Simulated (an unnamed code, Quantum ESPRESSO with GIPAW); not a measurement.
# Sr2CaWO6: from the crystal structure to its NMR spectrum, part 2 of 2

The task is to compute NMR shifts of Sr2CaWO6 site by site and to simulate its spectra.

Quantum ESPRESSO with GIPAW; PBEsol.

So far. Step 3 (GIPAW: job nmr): W, Sr and Ca sit on cubic site symmetry, where the tensor must be isotropic. An axis of order three or more runs through O, so two principal values coincide and the skew is ±1. In this run the largest span is that of O (site symmetry 4mm), with principal values -205.2, -205.2 and -57.7 ppm.

## (4) Quadrupolar couplings

Level of this step: DFT, PBEsol, plane-wave PAW, default files, scalar-relativistic, field gradients (unnamed code).

17O has a quadrupole moment, which couples to the field gradient and broadens the lines. The gradient is a property of the ground-state density and needs no response; it is taken from a second code that counts the whole PAW charge. C_Q = eQV_zz/h, with Q = -0.02558 barn for 17O.

This step: DFT, PBEsol, plane-wave PAW, default files (PAW set soft_2), scalar-relativistic, field gradients (unnamed code), on the same atoms.

Input file input.yaml:

```yaml
crystal:
  lattice:
    - [0.0, 4.187605, 4.187605]
    - [4.187605, 0.0, 4.187605]
    - [4.187605, 4.187605, 0.0]
  atoms:
    - { symbol: W, position: [0.0, 0.0, 0.0] }
    - { symbol: Sr, position: [0.25, 0.25, 0.25] }
    - { symbol: Sr, position: [0.75, 0.75, 0.75] }
    - { symbol: Ca, position: [0.5, 0.5, 0.5] }
    - { symbol: O, position: [0.2300954592, 0.7699045408, 0.7699045408] }
    - { symbol: O, position: [0.2300954592, 0.2300954592, 0.7699045408] }
    - { symbol: O, position: [0.7699045408, 0.2300954592, 0.2300954592] }
    - { symbol: O, position: [0.2300954592, 0.7699045408, 0.2300954592] }
    - { symbol: O, position: [0.7699045408, 0.2300954592, 0.7699045408] }
    - { symbol: O, position: [0.7699045408, 0.7699045408, 0.2300954592] }
kpoints:
  mp_grid: { grid: [6, 6, 6] }
scf:
  occupations: { method: fixed }
hamiltonian:
  xc: pbesol
output:
  forces: false
  stress: false
  efg: { quadrupole_moments_barn: { Sr: 0.305, Ca: -0.0408, O: -0.02558 } }
```

Command:

```sh
$ dft run input.yaml --threads 4 --pin off --max-ram 8192MiB --backend cpu --events-out ev --progress --plain --runs-dir out
```

Log:

```text
[... set-up, SCF cycles and energies left out ...]
--- PAW observables at the nuclei: V_zz in 10²¹ V/m², potentials from the cell's mean, atoms counted from 1 ---
  atom   1  W  V_zz =    -0.000000   η = 0.0000   by run symmetry: forbidden
  atom   2  Sr V_zz =    +0.000000   η = 0.0000   by run symmetry: forbidden   C_q = +0.0000 MHz
  atom   3  Sr V_zz =    +0.000000   η = 0.0000   by run symmetry: forbidden   C_q = +0.0000 MHz
  atom   4  Ca V_zz =    +0.000000   η = 0.0000   by run symmetry: forbidden   C_q = -0.0000 MHz
  atom   5  O  V_zz =    -1.077178   η = 0.0000   by run symmetry: allowed   C_q = +0.6663 MHz
  atom   6  O  V_zz =    -1.077178   η = 0.0000   by run symmetry: allowed   C_q = +0.6663 MHz
  atom   7  O  V_zz =    -1.077178   η = 0.0000   by run symmetry: allowed   C_q = +0.6663 MHz
  atom   8  O  V_zz =    -1.077178   η = 0.0000   by run symmetry: allowed   C_q = +0.6663 MHz
  atom   9  O  V_zz =    -1.077178   η = 0.0000   by run symmetry: allowed   C_q = +0.6663 MHz
  atom  10  O  V_zz =    -1.077178   η = 0.0000   by run symmetry: allowed   C_q = +0.6663 MHz
[the lines on potentials at the nuclei are left out]
```

Elapsed: 1.4 s, on 4 threads of Intel Xeon Platinum 8488C (Sapphire Rapids), shared host; peak memory 0.6 GiB.

The same from gipaw.x, job efg, which warns that it leaves out the neighbours' augmentation charge. V_zz in 10²¹ V/m²:

```
site  unnamed  gipaw.x  η_Q, first  η_Q, second
   O  -1.077   -2.327        0.00         0.00
```

Among gradients over 0.05 the ratio is farthest from one on O, by 116 %; the first column is used below.

Among nuclei of half-integer spin the second-order effect is largest for 17O on O (spin 5/2, C_Q 0.67 MHz): at 9.4 T it moves the centre of gravity of the MAS line by -0.90 ppm from δ_iso, and by a quarter of that at twice the field, by δ_Q = −(3/40)(C_Q/ν0)²(1 + η²/3)[I(I+1) − 3/4]/[I²(2I−1)²] × 10⁶ ppm with ν0 = 54.3 MHz.

## (5) Sites, surroundings and shifts

A shielding is counted from the bare nucleus and a shift from a reference compound, with the opposite sign. A fitted line does better than one reference, as its slope takes up part of the functional's error.

To turn shieldings into shifts, lines fitted to measured solids are used. 43Ca: δ = (1116 − σ) / 1.218, zero at aqueous Ca2+, fitted to 5 measured values, from CaCl2, CaCrO4, Ca(OH)2, CaSO4·2H2O and CaO, with a scatter of 6.0 ppm r.m.s., with σ taken with the shape term of a sphere (5.5 ppm here). Kinds of site that fitted badly were split off after the misses were seen, so the scatter is that of the points kept.

Covalently bonded atoms count as neighbours within 1.18 times the sum of their radii. Otherwise a cation's neighbours lie within 1.2 times its shortest bond (1.3 for large cations, each anion's radius taken off where they differ), and an anion's are the cations that count it.

```
site  atom no.  atoms in cell     surroundings     bonds (Å)  δ_iso (ppm)  C_Q (MHz)   η_Q
   W         1              1              WO6         1.927            -          -     -
  Sr         2              2            SrO12         2.966            -       0.00  0.00
  Ca         4              1             CaO6         2.261          103       0.00  0.00
   O         5              6  bound to WCaSr4  1.93 to 2.97            -       0.67  0.00
```

Simulated spectrum, 43Ca fast MAS, 23.5 T (67.4 MHz), lines broadened by 3 ppm; rigid lattice, with dipolar and J couplings and satellite transitions left out: a single narrow line at 103 ppm.

Simulated spectrum: 17O fast MAS, 7.05 T (40.7 MHz), central transition to second order, lines broadened by 1.5 ppm; the axis counts ppm from the isotropic position of O, as −Δσ; rigid lattice, with dipolar and J couplings and satellite transitions left out.

(offset (ppm), intensity): (5.6, 0.00), (5.1, 0.00), (4.6, 0.01), (4.1, 0.01), (3.7, 0.01), (3.2, 0.01), (2.7, 0.01), (2.2, 0.02), (1.7, 0.02), (1.2, 0.03), (0.8, 0.07), (0.3, 0.20), (-0.2, 0.49), (-0.7, 0.83), (-1.1, 0.99), (-1.3, 1.00), (-1.6, 0.99), (-2.1, 0.90), (-2.5, 0.72), (-3.0, 0.44), (-3.5, 0.23), (-4.0, 0.12), (-4.5, 0.06), (-4.9, 0.03), (-5.4, 0.02), (-5.9, 0.01), (-6.4, 0.01), (-6.9, 0.01), (-7.3, 0.01), (-7.8, 0.01), (-8.3, 0.00), (-8.7, 0.00), (-9.2, 0.00), (-9.7, 0.00), (-10.2, 0.00)

Most prominent maxima (ppm: height): -1.3: 1.00.

## (6) Results

```yaml
43ca_shift: 103 ppm
17o_shielding_without_shape_term: -156.0 ppm
17o_size_of_c_q: 0.67 MHz
87sr_shielding_without_shape_term: 3081 ppm
183w_shielding_without_shape_term: 571 ppm
```

43Ca has one site (CaO6), with isotropic shift 103 ppm. No sound run at another cutoff or mesh is at hand, so convergence rests on the f-sum rule and on experience with these files. Spin-orbit coupling is missing, which matters for W and for the light atoms bound to such centres. Semilocal functionals place the empty 3d states of Ca too low, which is known to deshield neighbouring O too much. The scalar-relativistic files are used with non-relativistic response operators, which weighs most on the heavy atoms' own shieldings. In PBE checks against another PAW code, field gradients made this way came out 2 to 6 % larger on O (three silicas and corundum) and 10 % smaller on Al (corundum alone). This build of gipaw.x prints that it is not audited and that its numbers are no references by themselves. It also reports spline_ps as false although the input sets it; why was not traced. Without spin-orbit coupling, gradients at and beside the heavy atoms are unsure. pw.x warned of eigenvalues not converged in some cycles of 1 ground-state run, which then met the threshold.

[Banner, clock, file and message-heading lines were taken out of the pw.x and gipaw.x logs.]

[Logs are printed without paths, hosts, clocks, repeated set-up lines and the standing remarks that a program may print on its own settings, such as how far it seeks lower states.]

[Hosts, paths, dates, database ids (printed as entryN), source tags and the programs' standing remarks are cut or masked in the printed files.]

[Where no reference line passes its bar on scatter, no shift is given, so a measured shift of this compound may stand uncompared.]

[This study's Quantum ESPRESSO runs used a patched development version (8.0dev).]
